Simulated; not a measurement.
## S_O (−1) in a 72-atom cell of AlPO4 (P3_121)

Wanted: the geometry of S_O at charge −1 in AlPO4 (P3_121), and the states that it brings. We take a cell of 72 host atoms with 1 O taken out and 1 S put in.

Program: an electronic-structure code. Level of theory: plane-wave PAW DFT, PBEsol; relaxation and single points of a defect supercell at fixed charge in a uniform background. Results are calculated unless marked as measured.

**1. Set-up**

The cell holds 72 atoms: 12 Al, 12 P, 47 O and 1 S. Cell: a = 9.958 Å, b = 9.958 Å, c = 11.022 Å, α = 90.0°, β = 90.0°, γ = 120.0°. It derives from AlPO4 (space group P3_121). Nearest the centre at fractional (0.293, 0.421, 0.450): S8 at 0.00 Å, P6 at 1.54 Å, Al19 at 1.75 Å, O10 at 2.48 Å, O13 at 2.50 Å, O18 at 2.53 Å, O31 at 2.81 Å, O16 at 2.85 Å. The cell carries charge −1.

Screening for the image-charge correction: ε∞ = (2.41, 2.41, 2.45), ε0 = 4.71, from a response run on this crystal (DFPT, PBEsol) at that run's own cell.

The cell's shortest repeat is 10.0 Å.

The run is spin-polarised, with the moment locked to 1 μB.

**2. Geometry, PBEsol**

Each atom starts 0.05 Å or so off its site in a random direction. Forces are taken at one point at (¼, ¼, ¼). The cell holds 1 electron more than the neutral one, with a uniform background that keeps it neutral on the whole. The electron count is odd, so at least one spin is unpaired; this run locks the moment at 1 μB.

Contents of qm1_M1.relax/input.yaml:

```yaml
crystal:
  lattice:
    - [9.957685, 6.0e-08, 0.0]
    - [-4.97884255, 8.62360814, 0.0]
    - [0.0, 0.0, 11.02217119]
  atoms:
    - { symbol: Al, position: [0.23358586, 0.0, 0.33333333] }
    - { symbol: Al, position: [0.0, 0.23358586, 0.66666667] }
    - { symbol: Al, position: [0.26641414, 0.26641414, 0.0] }
    - { symbol: P, position: [0.23366027, 0.0, 0.83333333] }
    - { symbol: P, position: [0.0, 0.23366027, 0.16666667] }
    - { symbol: P, position: [0.26633973, 0.26633973, 0.5] }
    - { symbol: O, position: [0.12864731, 0.20722959, 0.11620082] }
    - { symbol: S, position: [0.29277041, 0.42141772, 0.44953416] }
    - { symbol: O, position: [0.07858228, 0.37135269, 0.78286749] }
    - { symbol: O, position: [0.42141772, 0.29277041, 0.55046584] }
    - { symbol: O, position: [0.37135269, 0.07858228, 0.21713251] }
    - { symbol: O, position: [0.20722959, 0.12864731, 0.88379918] }
    - { symbol: O, position: [0.20768201, 0.14553231, 0.3975139] }
    - { symbol: O, position: [0.35446769, 0.0621497, 0.73084723] }
    - { symbol: O, position: [0.4378503, 0.29231799, 0.06418056] }
    - { symbol: O, position: [0.0621497, 0.35446769, 0.26915277] }
    - { symbol: O, position: [0.29231799, 0.4378503, 0.93581944] }
    - { symbol: O, position: [0.14553231, 0.20768201, 0.6024861] }
    - { symbol: Al, position: [0.23358586, 0.5, 0.33333333] }
    - { symbol: Al, position: [0.0, 0.73358586, 0.66666667] }
    - { symbol: Al, position: [0.26641414, 0.76641414, 0.0] }
    - { symbol: P, position: [0.23366027, 0.5, 0.83333333] }
    - { symbol: P, position: [0.0, 0.73366027, 0.16666667] }
    - { symbol: P, position: [0.26633973, 0.76633973, 0.5] }
    - { symbol: O, position: [0.12864731, 0.70722959, 0.11620082] }
    - { symbol: O, position: [0.29277041, 0.92141772, 0.44953416] }
    - { symbol: O, position: [0.07858228, 0.87135269, 0.78286749] }
    - { symbol: O, position: [0.42141772, 0.79277041, 0.55046584] }
    - { symbol: O, position: [0.37135269, 0.57858228, 0.21713251] }
    - { symbol: O, position: [0.20722959, 0.62864731, 0.88379918] }
    - { symbol: O, position: [0.20768201, 0.64553231, 0.3975139] }
    - { symbol: O, position: [0.35446769, 0.5621497, 0.73084723] }
    - { symbol: O, position: [0.4378503, 0.79231799, 0.06418056] }
    - { symbol: O, position: [0.0621497, 0.85446769, 0.26915277] }
    - { symbol: O, position: [0.29231799, 0.9378503, 0.93581944] }
    - { symbol: O, position: [0.14553231, 0.70768201, 0.6024861] }
    - { symbol: Al, position: [0.73358586, 0.0, 0.33333333] }
    - { symbol: Al, position: [0.5, 0.23358586, 0.66666667] }
    - { symbol: Al, position: [0.76641414, 0.26641414, 0.0] }
    - { symbol: P, position: [0.73366027, 0.0, 0.83333333] }
    - { symbol: P, position: [0.5, 0.23366027, 0.16666667] }
    - { symbol: P, position: [0.76633973, 0.26633973, 0.5] }
    - { symbol: O, position: [0.62864731, 0.20722959, 0.11620082] }
    - { symbol: O, position: [0.79277041, 0.42141772, 0.44953416] }
    - { symbol: O, position: [0.57858228, 0.37135269, 0.78286749] }
    - { symbol: O, position: [0.92141772, 0.29277041, 0.55046584] }
    - { symbol: O, position: [0.87135269, 0.07858228, 0.21713251] }
    - { symbol: O, position: [0.70722959, 0.12864731, 0.88379918] }
    - { symbol: O, position: [0.70768201, 0.14553231, 0.3975139] }
    - { symbol: O, position: [0.85446769, 0.0621497, 0.73084723] }
    - { symbol: O, position: [0.9378503, 0.29231799, 0.06418056] }
    - { symbol: O, position: [0.5621497, 0.35446769, 0.26915277] }
    - { symbol: O, position: [0.79231799, 0.4378503, 0.93581944] }
    - { symbol: O, position: [0.64553231, 0.20768201, 0.6024861] }
    - { symbol: Al, position: [0.73358586, 0.5, 0.33333333] }
    - { symbol: Al, position: [0.5, 0.73358586, 0.66666667] }
    - { symbol: Al, position: [0.76641414, 0.76641414, 0.0] }
    - { symbol: P, position: [0.73366027, 0.5, 0.83333333] }
    - { symbol: P, position: [0.5, 0.73366027, 0.16666667] }
    - { symbol: P, position: [0.76633973, 0.76633973, 0.5] }
    - { symbol: O, position: [0.62864731, 0.70722959, 0.11620082] }
    - { symbol: O, position: [0.79277041, 0.92141772, 0.44953416] }
    - { symbol: O, position: [0.57858228, 0.87135269, 0.78286749] }
    - { symbol: O, position: [0.92141772, 0.79277041, 0.55046584] }
    - { symbol: O, position: [0.87135269, 0.57858228, 0.21713251] }
    - { symbol: O, position: [0.70722959, 0.62864731, 0.88379918] }
    - { symbol: O, position: [0.70768201, 0.64553231, 0.3975139] }
    - { symbol: O, position: [0.85446769, 0.5621497, 0.73084723] }
    - { symbol: O, position: [0.9378503, 0.79231799, 0.06418056] }
    - { symbol: O, position: [0.5621497, 0.85446769, 0.26915277] }
    - { symbol: O, position: [0.79231799, 0.9378503, 0.93581944] }
    - { symbol: O, position: [0.64553231, 0.70768201, 0.6024861] }
  host:
    repeats: [2, 2, 1]
    atoms:
      - { symbol: Al, position: [0.46717172, 0.0, 0.33333333] }
      - { symbol: Al, position: [0.0, 0.46717172, 0.66666667] }
      # ... 16 more atoms of the perfect host
total_charge: -1
basis:
  ecutwfc: 420
  xc_grid: 2
hamiltonian:
  xc: pbesol
kpoints:
  mp_grid: { grid: [1, 1, 1], shift: [0.25, 0.25, 0.25] }
magnetization:
  spin_polarized: true
  initial_magnetization: 1
  spin_locking: { lock_magnetization: hard }
scf:
  occupations: { method: fixed }
  max_iter: 60
output:
  forces: true
  charged_corrections:
    epsilon: [2.41, 2.41, 2.45]
    static_epsilon: 4.71
    defect_position: [0.29277, 0.421418, 0.449534]
relax:
  f_tol: 0.02
  max_steps: 80
  random_displacement: { amplitude: 0.05, seed: 3026 }
checkpoint:
  write: "../qm1_M1.relax.run"
  compress: false
  write_wavefunctions: true
  write_every: 100000
```

Started as:

```bash
$ dft run input.yaml --threads 4 --pin off --max-ram 7536MiB --backend cpu --events-out ev --progress --plain --runs-dir out
```

Numbers of over 12 decimals in the logs are rounded to 6 here.

Log:

```text
[... repeated set-up lines and file paths are left out, and long positions are rounded to six places ...]
Engine: dft, aarch64-unknown-linux-gnu
Pseudopotentials: kind: paw
Pseudopotential: Al, paw, valence charge 3, recommended cutoff 420 eV (normal), Al.paw
Pseudopotential: P, paw, valence charge 5, recommended cutoff 420 eV (normal), P.paw
Pseudopotential: O, paw, valence charge 6, recommended cutoff 420 eV (normal), O.paw
Pseudopotential: S, paw, valence charge 6, recommended cutoff 420 eV (normal), S.paw
Functional definition: PBEsol
  exchange = pbesol_x
  correlation = pbesol_c
Crystal: 72 atoms, lattice volume = 946.487 Å³
Basis set: ecut = 420 eV, 18493 PW (Γ), exchange–correlation on 144×144×150 points (8 copies of the dense FFT grid, shifted against one another)
Bands: 265, of which v1, the nominal top of the filled ones, is band 193 counted from 1 (192 counted from 0)
Symmetry: 1 space group operations
k-points: 1
Non-local potential: Al, projectors of the file, l = 0: 2, l = 1: 2, l = 2: 1
Non-local potential: P, projectors of the file, l = 0: 2, l = 1: 2, l = 2: 2
Non-local potential: O, projectors of the file, l = 0: 2, l = 1: 2, l = 2: 1
Non-local potential: S, projectors of the file, l = 0: 2, l = 1: 2, l = 2: 2
PAW form: soft (Blöchl's): semilocal exchange-correlation on the pseudo side does not see the compensation charge
PAW frozen core: Al, regenerated for the run's functional, and the local potential with it (the file was generated under x = pbe(κ = 0.804, μ = 0.219515), c = pbe(β = 0.066725))
PAW frozen core: P, regenerated for the run's functional, and the local potential with it (the file was generated under x = pbe(κ = 0.804, μ = 0.219515), c = pbe(β = 0.066725))
PAW frozen core: O, regenerated for the run's functional, and the local potential with it (the file was generated under x = pbe(κ = 0.804, μ = 0.219515), c = pbe(β = 0.066725))
PAW frozen core: S, regenerated for the run's functional, and the local potential with it (the file was generated under x = pbe(κ = 0.804, μ = 0.219515), c = pbe(β = 0.066725))
PAW one-centre angular grid: Al, 110 points (default); XC on 64 Gauss nodes
PAW one-centre angular grid: P, 110 points (default); XC on 64 Gauss nodes
PAW one-centre angular grid: O, 110 points (default); XC on 64 Gauss nodes
PAW one-centre angular grid: S, 110 points (default); XC on 64 Gauss nodes
Initial density: superposition of atomic densities (chi_scale 0.1, normalization cell, long waves kept (reshape's long-wave potential 0.22 eV rms))
Starting moments: Σ|m| = 1 μB on 72 of 72 sites
Initial wavefunctions: pseudopotential atomic-orbital guess
Functional: x = pbesol(κ = 0.804, μ = 0.123457), c = pbesol(β = 0.046)
SCF iter   1: F=—  HF=-42503.128098 eV  |F-HF|=—  |Δ(HF+E_count)|=         —  Δρ=5.75e-2 (↑5.73e-2 ↓5.75e-2)  dr2=1.17e2  dr2_m=1.51e-1  M=1.000 μB ∫|m|=1.034 μB  β_m=0.30  ethr=3.10e-3  ⟨swp⟩=8.0  Hψ=2054  notcnv=0  defer=138
preconditioner: auto → Resta (q_TF=auto, 2.348 Å⁻¹)  ε∞=3.2  [insulator: Δε(μ)=0.218 eV  Ē_g=13.895 eV  n_scr=212 (ndim 8)  ℏωp=20.5 eV  f_vac=0.011  ε∞_Penn≈3.2]
spin=Collinear: Resta preconditioning applied to the charge; magnetization (m = ρ↑ − ρ↓) channel mixes plain (no charge-response kernel on spin).
SCF iter   2: F=—  HF=-42475.646341 eV  |F-HF|=—  |Δ(HF+E_count)|=    2.75e1  Δρ=2.82e-2 (↑2.82e-2 ↓2.82e-2)  dr2=2.85e1  dr2_m=5.18e-2  M=1.000 μB ∫|m|=1.011 μB  β_m=0.43  ethr=3.10e-3  ⟨swp⟩=4.0  Hψ=1036  notcnv=0  defer=138
SCF iter   3: F=—  HF=-42469.258154 eV  |F-HF|=—  |Δ(HF+E_count)|=    6.39e0  Δρ=1.19e-2 (↑1.19e-2 ↓1.16e-2)  dr2=2.80e0  dr2_m=5.80e-2  M=1.000 μB ∫|m|=1.044 μB  β_m=0.57  ethr=3.10e-3  ⟨swp⟩=3.5  Hψ=1357  notcnv=0  defer=140
SCF iter   4: F=—  HF=-42468.967537 eV  |F-HF|=—  |Δ(HF+E_count)|=   2.91e-1  Δρ=4.79e-3 (↑4.79e-3 ↓4.76e-3)  dr2=4.92e-1  dr2_m=7.10e-3  M=1.000 μB ∫|m|=1.025 μB  β_m=0.76  ethr=7.27e-4  ⟨swp⟩=3.0  Hψ=672  notcnv=0  defer=136
SCF iter   5: F=—  HF=-42469.023404 eV  |F-HF|=—  |Δ(HF+E_count)|=   5.59e-2  Δρ=9.58e-4 (↑9.58e-4 ↓9.51e-4)  dr2=3.12e-2  dr2_m=3.06e-4  M=1.000 μB ∫|m|=1.025 μB  β_m=0.74  ethr=1.28e-4  ⟨swp⟩=4.5  Hψ=741  notcnv=0  defer=141
SCF iter   6: F=—  HF=-42469.029618 eV  |F-HF|=—  |Δ(HF+E_count)|=   6.21e-3  Δρ=5.50e-4 (↑5.50e-4 ↓4.63e-4)  dr2=8.84e-3  dr2_m=1.12e-4  M=1.000 μB ∫|m|=1.025 μB  β_m=0.76  ethr=8.11e-6  ⟨swp⟩=4.0  Hψ=901  notcnv=0  defer=141
SCF iter   7: F=—  HF=-42469.032211 eV  |F-HF|=—  |Δ(HF+E_count)|=   2.59e-3  Δρ=1.73e-4 (↑1.73e-4 ↓1.45e-4)  dr2=1.02e-3  dr2_m=1.69e-5  M=1.000 μB ∫|m|=1.025 μB  β_m=0.76  ethr=2.30e-6  ⟨swp⟩=3.0  Hψ=745  notcnv=0  defer=141
SCF iter   8: F=—  HF=-42469.032910 eV  |F-HF|=—  |Δ(HF+E_count)|=   6.99e-4  Δρ=5.96e-5 (↑5.96e-5 ↓4.46e-5)  dr2=1.09e-4  dr2_m=3.36e-6  M=1.000 μB ∫|m|=1.025 μB  β_m=0.87  ethr=2.65e-7  ⟨swp⟩=2.5  Hψ=772  notcnv=0  defer=141
SCF iter   9: F=—  HF=-42469.033043 eV  |F-HF|=—  |Δ(HF+E_count)|=   1.33e-4  Δρ=3.55e-5 (↑3.47e-5 ↓3.55e-5)  dr2=3.80e-5  dr2_m=1.43e-7  M=1.000 μB ∫|m|=1.024 μB  β_m=0.74  ethr=2.83e-8  ⟨swp⟩=3.5  Hψ=816  notcnv=0  defer=141
SCF iter  10: F=-42469.033041 eV  HF=-42469.033041 eV  |F-HF|=2.39e-7  |Δ(HF+E_count)|=   1.67e-6  Δρ=8.46e-6 (↑8.46e-6 ↓8.02e-6)  dr2=2.85e-6  dr2_m=2.00e-8  M=1.000 μB ∫|m|=1.024 μB  ethr=2.60e-9  ⟨swp⟩=3.0  Hψ=1888  notcnv=0
SCF 1 converged in 10 iterations: F = -42469.033041 eV  dr2 = 2.85e-6
  greatest PAW one-centre occupation: 0.923 electrons in one spin orbital (limit 2), on the S atom at site 7 (counted from 0), in its partial waves of l = 0
relax step   1: F+E_penalty+E_count = -42469.03304117 eV  Δ(F+E_penalty+E_count) = +0.000e0 eV  max|allowed force component| = 2.949e1 eV/Å  Δτ_max = 0.0000 Å  (10 SCF iters, dr2 threshold 1.00e-5 eV, accepted)
[... the SCF cycles and remarks between the steps are left out from here to the last step ...]
relax step   2: F+E_penalty+E_count = -42477.07604856 eV  Δ(F+E_penalty+E_count) = -8.043e0 eV  max|allowed force component| = 6.371e0 eV/Å  Δτ_max = 0.1948 Å  (7 SCF iters, dr2 threshold 1.00e-4 eV, accepted)
relax step   3: F+E_penalty+E_count = -42479.25991846 eV  Δ(F+E_penalty+E_count) = -2.184e0 eV  max|allowed force component| = 1.886e0 eV/Å  Δτ_max = 0.1948 Å  (6 SCF iters, dr2 threshold 1.00e-4 eV, accepted)
relax step   4: F+E_penalty+E_count = -42479.85913905 eV  Δ(F+E_penalty+E_count) = -5.992e-1 eV  max|allowed force component| = 4.670e-1 eV/Å  Δτ_max = 0.2000 Å  (5 SCF iters, dr2 threshold 1.00e-4 eV, accepted)
[...]
relax step  15: F+E_penalty+E_count = -42480.64272316 eV  Δ(F+E_penalty+E_count) = -1.093e-2 eV  max|allowed force component| = 4.521e-1 eV/Å  Δτ_max = 0.1343 Å  (6 SCF iters, dr2 threshold 2.47e-5 eV, accepted)
relax step  16: F+E_penalty+E_count = -42480.59085858 eV  Δ(F+E_penalty+E_count) = +5.186e-2 eV  max|allowed force component| = 4.404e-1 eV/Å  Δτ_max = 0.1402 Å  (6 SCF iters, dr2 threshold 1.00e-4 eV, rejected (line search))
relax step  17: F+E_penalty+E_count = -42480.66433418 eV  Δ(F+E_penalty+E_count) = -2.161e-2 eV  max|allowed force component| = 2.468e-1 eV/Å  Δτ_max = 0.0701 Å  (9 SCF iters, accepted)
relax step  18: F+E_penalty+E_count = -42480.66652046 eV  Δ(F+E_penalty+E_count) = -2.186e-3 eV  max|allowed force component| = 1.050e-1 eV/Å  Δτ_max = 0.0697 Å  (6 SCF iters, dr2 threshold 1.81e-5 eV, accepted)
relax step  19: F+E_penalty+E_count = -42480.67029790 eV  Δ(F+E_penalty+E_count) = -3.777e-3 eV  max|allowed force component| = 8.261e-2 eV/Å  Δτ_max = 0.0210 Å  (6 SCF iters, dr2 threshold 2.00e-6 eV, accepted)
relax step  20: F+E_penalty+E_count = -42480.67141641 eV  Δ(F+E_penalty+E_count) = -1.119e-3 eV  max|allowed force component| = 2.908e-2 eV/Å  Δτ_max = 0.0123 Å  (5 SCF iters, dr2 threshold 1.24e-6 eV, accepted)
relax step  21: F+E_penalty+E_count = -42480.67253930 eV  Δ(F+E_penalty+E_count) = -1.123e-3 eV  max|allowed force component| = 2.101e-2 eV/Å  Δτ_max = 0.0277 Å  (8 SCF iters, accepted)
relax step  22: F+E_penalty+E_count = -42480.67301504 eV  Δ(F+E_penalty+E_count) = -4.757e-4 eV  max|allowed force component| = 3.199e-2 eV/Å  Δτ_max = 0.0218 Å  (8 SCF iters, accepted)
relax step  23: F+E_penalty+E_count = -42480.67267087 eV  Δ(F+E_penalty+E_count) = +3.442e-4 eV  max|allowed force component| = 8.971e-2 eV/Å  Δτ_max = 0.0186 Å  (6 SCF iters, dr2 threshold 5.34e-7 eV, rejected (line search))
relax step  24: F+E_penalty+E_count = -42480.67306561 eV  Δ(F+E_penalty+E_count) = -5.057e-5 eV  max|allowed force component| = 3.092e-2 eV/Å  Δτ_max = 0.0093 Å  (7 SCF iters, accepted)
relax step  25: F+E_penalty+E_count = -42480.67329472 eV  Δ(F+E_penalty+E_count) = -2.291e-4 eV  max|allowed force component| = 1.020e-2 eV/Å  Δτ_max = 0.0031 Å  (5 SCF iters, dr2 threshold 8.93e-7 eV, accepted)
iter 1 solved again at ethr=2.75e-11 eV; its pass at ethr=3.10e-3 eV (dr2=1.06e-7 eV) is discarded
SCF iter   1: F=—  HF=-42480.673295 eV  |F-HF|=—  |Δ(HF+E_count)|=         —  Δρ=1.66e-6 (↑1.66e-6 ↓1.62e-6)  dr2=1.05e-7  dr2_m=6.47e-10  M=1.000 μB ∫|m|=1.060 μB  β_m=0.30  ethr=2.75e-11  ⟨swp⟩=1.0  Hψ=1206  notcnv=0  defer=141
SCF iter   2: F=-42480.673295 eV  HF=-42480.673295 eV  |F-HF|=1.36e-8  |Δ(HF+E_count)|=  5.38e-10  Δρ=9.76e-7 (↑9.76e-7 ↓9.55e-7)  dr2=4.41e-8  dr2_m=3.29e-10  M=1.000 μB ∫|m|=1.060 μB  ethr=2.60e-11  ⟨swp⟩=2.0  Hψ=1270  notcnv=0
SCF 26 converged in 2 iterations: F = -42480.673295 eV  dr2 = 4.41e-8
relax step  26: F+E_penalty+E_count = -42480.67329475 eV  Δ(F+E_penalty+E_count) = -2.889e-8 eV  max|allowed force component| = 1.022e-2 eV/Å  Δτ_max = 0.0000 Å  (2 SCF iters, accepted)
NSCF: frozen V_eff on 1 k-points
the band table was solved once a step of the walk had ended and its energy, with any forces and stress, was formed, with the checks that follow a solve (2744 applications of the Hamiltonian). They found nothing against the state; [...]
SCF converged after 2 iterations
Magnetization: 1.0000 μB (193.0000 up, 192.0000 down)
Absolute magnetization: 1.0629 μB (∫|ρ↑−ρ↓|, with the PAW one-centre terms)
Spin contamination: 0.0025 ħ² per cell (⟨S²⟩ above its minimum at these occupations)
Per-site moments (μB) at R_I (Å): [(0.00289245, 0.715157), (-0.000474524, 0.715686), (1.6050316383700828e-5, 0.717190), [... 69 left out ...]
Free energy (F): -42480.673295 eV
Harris-Foulkes:  -42480.673295 eV  (|F-HF|=1.36e-8)
Internal energy: -42480.673295 eV  (E = F + TS)
E sigma→0 (E₀):  -42480.673295 eV
Fermi energy:    6.539563 (↑ 6.539563, ↓ 4.117999) eV
--- Per-component energies (eV) ---
  E_band       = -1783.556566
  E_kinetic    = 9714.371562
  E_local      = -24469.006522  (includes V_loc(G=0)·N_el)
  E_nonlocal   = 2795.485708
  E_hartree    = 8827.199631
  E_xc         = -4765.453715
  E_vxc        = -5610.259868  (∫ρ·V_xc dr)
  E_paw        = -19893.364743  (= ΣΔE_a)
  E_vpaw       = -1868.664651  (= ΣTr[D̂ρ^β])
  E_aug_tail   = 0.118837  (compensation charges beyond the density's cutoff)
  E_ewald      = -14692.527356
  E_core_change = 2.503302  (= ΣΔE_core)
  E_smearing   = -0.000000  (= −TS)
  E_closure    = -0.000000  (closes the sum)
  E_deformation_potential = -11.410814  (in the stress; not in F)
  Σ components = -42480.673295   (vs F -42480.673295, Δ=0.00e0)
--- Forces (eV/Å), atoms counted from 1 ---
  atom   1  Al     0.00213230     0.00383289    -0.01011107
  atom   2  Al     0.00207969     0.00026601    -0.00083645
  [... 3 atoms left out ...]
  atom   6  P     -0.00220278     0.00203897     0.00055474
  [... 1 atom left out ...]
  atom   8  S     -0.00958793     0.00394176    -0.00213180
  [... 1 atom left out ...]
  atom  10  O      0.01021816    -0.00289037     0.00816412
  [... 2 atoms left out ...]
  atom  13  O     -0.00582645     0.00087100     0.00503092
  [... 2 atoms left out ...]
  atom  16  O     -0.00061902    -0.00442955    -0.00311609
  [... 1 atom left out ...]
  atom  18  O     -0.00223598     0.00016727     0.00066690
  atom  19  Al     0.00704164     0.00077270     0.00419574
  [... 9 atoms left out ...]
  atom  29  O      0.00003776     0.00100277    -0.00120341
  [... 1 atom left out ...]
  atom  31  O     -0.00116435    -0.00057401     0.00139252
  atom  32  O      0.00084322     0.00104789    -0.00586524
  [... 40 atoms left out ...]
  max |Σ_I F_I| component: 5.35e-5 eV/Å
--- Charged-cell corrections in eV (Makov–Payne, q = -1.000 e, ε = 4.710) ---
  F (periodic)     = -42480.673295  (uncorrected; the corrections below are reported, never added to it)
  E_corr1          = +0.440740  (monopole, q²α_M/2εL)
  F Makov-Payne    = -42480.232554  (F + E_corr1; no measured alignment; for a localised charge, not one spread in a band: unchecked)
  no potential alignment in this run, which stands beside a crystal: run the host's input off dft write-host-input, and read the two finished runs by dft place-levels (neither reads a slab, a wire or a sheet, whose cell leaves a vacuum)
--- Band table (eV) ---
  k-point 0 ↑: bands = ["-18.0403", "-17.9934", "-17.9767", "-17.9348", [... 257 left out ...] "13.4927", "13.5731", "13.6090", "13.6663"]
  k-point 0 ↓: bands = ["-18.0394", "-17.9929", "-17.9753", "-17.9344", [... 257 left out ...] "13.5004", "13.5976", "13.6222", "13.6857"]
--- Relaxed structure (26 steps of the walk, 24 accepted, 0 SCFs on fresh bases) ---
  F+E_penalty+E_count = -42480.67329475 eV   max|allowed force component| = 1.022e-2 eV/Å
  atoms:
    - { symbol: Al, position: [0.226656, 0.010244, 0.336835] }
    - { symbol: Al, position: [-0.002783, 0.220931, 0.671121] }
    [... 3 atoms left out ...]
    - { symbol: P, position: [0.244586, 0.253489, 0.514007] }
    [... 1 atom left out ...]
    - { symbol: S, position: [0.401672, 0.514519, 0.448308] }
    [... 1 atom left out ...]
    - { symbol: O, position: [0.396159, 0.251317, 0.552126] }
    [... 2 atoms left out ...]
    - { symbol: O, position: [0.185007, 0.145867, 0.397685] }
    [... 2 atoms left out ...]
    - { symbol: O, position: [0.068123, 0.366065, 0.268669] }
    [... 1 atom left out ...]
    - { symbol: O, position: [0.126230, 0.161380, 0.623036] }
    - { symbol: Al, position: [0.240161, 0.527628, 0.324590] }
    [... 9 atoms left out ...]
    - { symbol: O, position: [0.349297, 0.599989, 0.189321] }
    [... 1 atom left out ...]
    - { symbol: O, position: [0.198800, 0.664688, 0.390726] }
    - { symbol: O, position: [0.347608, 0.557739, 0.726065] }
    [... 40 atoms left out ...]
```

Elapsed: 8.3 min, on 4 threads of Arm Neoverse V1, shared host; peak memory 2.8 GiB.

(Part 1 of 2 ends here.)

[Logs are printed without paths, hosts, clocks, repeated set-up lines and the standing remarks that a program may print on its own settings, such as how far it seeks lower states.]

[Hosts, paths, dates, database ids (printed as entryN), source tags and the programs' standing remarks are cut or masked in the printed files.]

[A defect's name tells the site on which it was built; relaxed atoms can leave that site.]

[For some hosts the program warned that the k-mesh of the response run may be too coarse for force constants and the static dielectric constant; such warnings are not shown here.]
